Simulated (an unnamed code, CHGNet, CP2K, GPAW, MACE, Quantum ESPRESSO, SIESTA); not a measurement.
## Finding the fault: CP2K, void in CaCrP2O7 (66 atoms)

Program: CP2K 2026.2, a calculation on a cell of 6 Ca, 6 Cr, 12 P and 42 O, 15.8 Å³ an atom.

input.inp reads:

```
&GLOBAL
  PROJECT cell
  RUN_TYPE ENERGY_FORCE
  PRINT_LEVEL LOW
&END GLOBAL
&FORCE_EVAL
  METHOD QS
  STRESS_TENSOR ANALYTICAL
  &DFT
    BASIS_SET_FILE_NAME BASIS_MOLOPT
    POTENTIAL_FILE_NAME GTH_POTENTIALS
    UKS T
    MULTIPLICITY 19
    &MGRID
      ECUTWFC 800
      REL_CUTOFF 50
      NGRIDS 5
    &END MGRID
    &QS
      EPS_DEFAULT 1.0E-12
    &END QS
    &SCF
      SCF_GUESS ATOMIC
      EPS_SCF 1.0E-06
      MAX_SCF 60
      ADDED_MOS 39 39
      &DIAGONALIZATION
        ALGORITHM STANDARD
      &END DIAGONALIZATION
      &SMEAR ON
        METHOD FERMI_DIRAC
        ELECTRONIC_TEMPERATURE [K] 580
      &END SMEAR
      &MIXING
        METHOD BROYDEN_MIXING
        ALPHA 0.15
        NBROYDEN 8
      &END MIXING
      &PRINT
        &RESTART OFF
        &END RESTART
      &END PRINT
    &END SCF
    &XC
      &XC_FUNCTIONAL PBE
      &END XC_FUNCTIONAL
    &END XC
    &PRINT
      &MULLIKEN ON
      &END MULLIKEN
      &LOWDIN ON
      &END LOWDIN
    &END PRINT
  &END DFT
  &SUBSYS
    &CELL
      A 12.62400 0.00000 0.00000
      B 4.92797 12.02760 0.00000
      C 0.19673 0.81471 6.86503
    &END CELL
    &COORD
      Ca 5.23745 1.85179 2.67475
      Ca 3.68381 4.96731 4.17785
      Cr_up 2.02117 0.73762 1.03346
      P 6.29213 2.91081 6.11139
      P 2.68027 4.00838 0.76470
      P 2.19753 1.78997 4.31158
      O 5.37176 1.79211 5.33900
      O 3.52187 4.94366 1.47221
      O 1.40471 2.92863 5.23390
      O 6.43282 1.53041 0.55655
      O 2.54160 5.28443 6.18313
      O 3.22031 2.69053 3.71707
      O 5.74637 4.14901 3.15167
[... 1 atom lines left out ...]
      O 1.27581 1.28319 3.30977
      O 5.80990 4.27521 6.01809
      O 3.15876 2.55546 0.89863
      Ca 6.20884 10.93945 4.26771
      Cr_up 4.48761 6.82816 1.06902
      Cr_up 9.39080 12.00560 5.79518
      P 5.15919 10.07403 0.82154
      P 4.63746 7.92636 4.33307
      P 9.33285 10.93271 2.53862
      O 6.05939 10.99900 1.56282
      O 3.76701 8.89848 5.19497
      O 10.14787 9.86866 1.65612
      O 4.85811 11.32476 6.27999
      O 5.71007 8.72383 3.64828
      O 5.13173 6.72303 5.23836
      O 8.83177 12.06696 1.58129
[... 1 atom lines left out ...]
      O 10.16207 11.55272 3.51050
      O 8.22773 10.32569 5.99674
      O 5.69636 8.49730 0.82428
      Ca 11.59277 1.83751 2.62738
      Cr_up 8.39886 0.85121 1.02879
      Cr_up 13.20332 5.97533 5.73045
      P 12.61811 2.89807 5.98480
      P 8.48745 1.88810 4.35202
      P 13.16723 4.94451 2.51418
      O 11.76022 1.89411 5.36035
      O 7.68683 2.94041 5.22676
      O 13.95929 3.96314 1.68379
      O 12.79271 1.60611 0.57117
      O 8.97670 0.78130 5.27001
      O 12.60343 6.06484 1.57333
      O 7.58414 1.28710 3.33963
[... 1 atom lines left out ...]
      O 12.14698 4.26183 6.02393
      O 9.48364 2.56407 0.91030
      Ca 13.95275 8.00203 2.67214
      Ca 12.51894 10.98970 4.21176
      Cr_up 15.67946 12.03143 5.77473
      P 15.07471 8.86009 6.03800
      P 11.45420 9.98163 0.78179
      P 15.58258 10.97606 2.46915
      O 14.15074 7.88745 5.32582
      O 12.32107 10.99363 1.55102
      O 16.45049 9.88519 1.67486
      O 15.31021 7.56450 0.50959
      O 11.25357 11.29356 6.28370
      O 14.46695 10.13248 3.12318
      O 15.10048 12.10951 1.54353
      O 16.54414 11.58001 3.52657
      O 14.58377 10.23631 6.00374
      O 11.92083 8.50766 0.93186
    &END COORD
    &KIND Ca
      BASIS_SET DZVP-MOLOPT-SR-GTH-q10
      POTENTIAL GTH-PBE-q10
    &END KIND
    &KIND Cr_up
      ELEMENT Cr
      BASIS_SET DZVP-MOLOPT-SR-GTH-q14
      POTENTIAL GTH-PBE-q14
      MAGNETIZATION 3.0
    &END KIND
    &KIND P
      BASIS_SET DZVP-MOLOPT-SR-GTH-q5
      POTENTIAL GTH-PBE-q5
    &END KIND
    &KIND O
      BASIS_SET DZVP-MOLOPT-SR-GTH-q6
      POTENTIAL GTH-PBE-q6
    &END KIND
  &END SUBSYS
  &PRINT
    &FORCES ON
    &END FORCES
    &STRESS_TENSOR ON
    &END STRESS_TENSOR
  &END PRINT
&END FORCE_EVAL
```

Started as:

```sh
$ OMP_NUM_THREADS=1 mpirun -np 4 cp2k.psmp -i input.inp > output.txt
```

The log of the run:

```text
Possible matches for unknown keyword
 ECUTWFC
   keyword CUTOFF in section %__ROOT__%FORCE_EVAL%DFT%MGRID score:  107
   keyword CUTOFF in section %__ROOT__%FORCE_EVAL%PROPERTIES%TDDFPT%MGRID score:  107
   keyword CUTOFF in section %__ROOT__%FORCE_EVAL%PROPERTIES%RIXS%TDDFPT%MGRID score:  107
   keyword REL_CUTOFF in section %__ROOT__%FORCE_EVAL%DFT%MGRID score:  105
   keyword REL_CUTOFF in section %__ROOT__%FORCE_EVAL%PROPERTIES%TDDFPT%MGRID score:  105
 *   ___                                                                       *
 *  /   \                                                                      *
 * [ABORT]                                                                     *
 *  \___/            found an unknown keyword ECUTWFC in section MGRID         *
 *    |                                                                        *
 *  O/|                                                                        *
 * /| |                                                                        *
```

The job ended after 0.76 s (4 MPI ranks of Arm Neoverse V2, shared host; peak memory 0.57 GiB).

Banners, paths, timers and routine set-up lines are dropped from the logs unmarked, and long logs keep their key lines alone; longer cuts are marked.

**Question.** Which part of the input is at fault, and how is it mended?

A misspelt keyword: CUTOFF written as ECUTWFC. Mend: write CUTOFF in place of ECUTWFC.

The program stopped at the start.

[Also dropped from logs without a mark: logging warnings of Python, and SIESTA's first energy breakdown and zero terms.]

[Logs are printed without paths, hosts, clocks, repeated set-up lines and the standing remarks that a program may print on its own settings, such as how far it seeks lower states.]

[Hosts, paths, dates, database ids (printed as entryN), source tags and the programs' standing remarks are cut or masked in the printed files.]

[This study's Quantum ESPRESSO runs used version 7.5.]
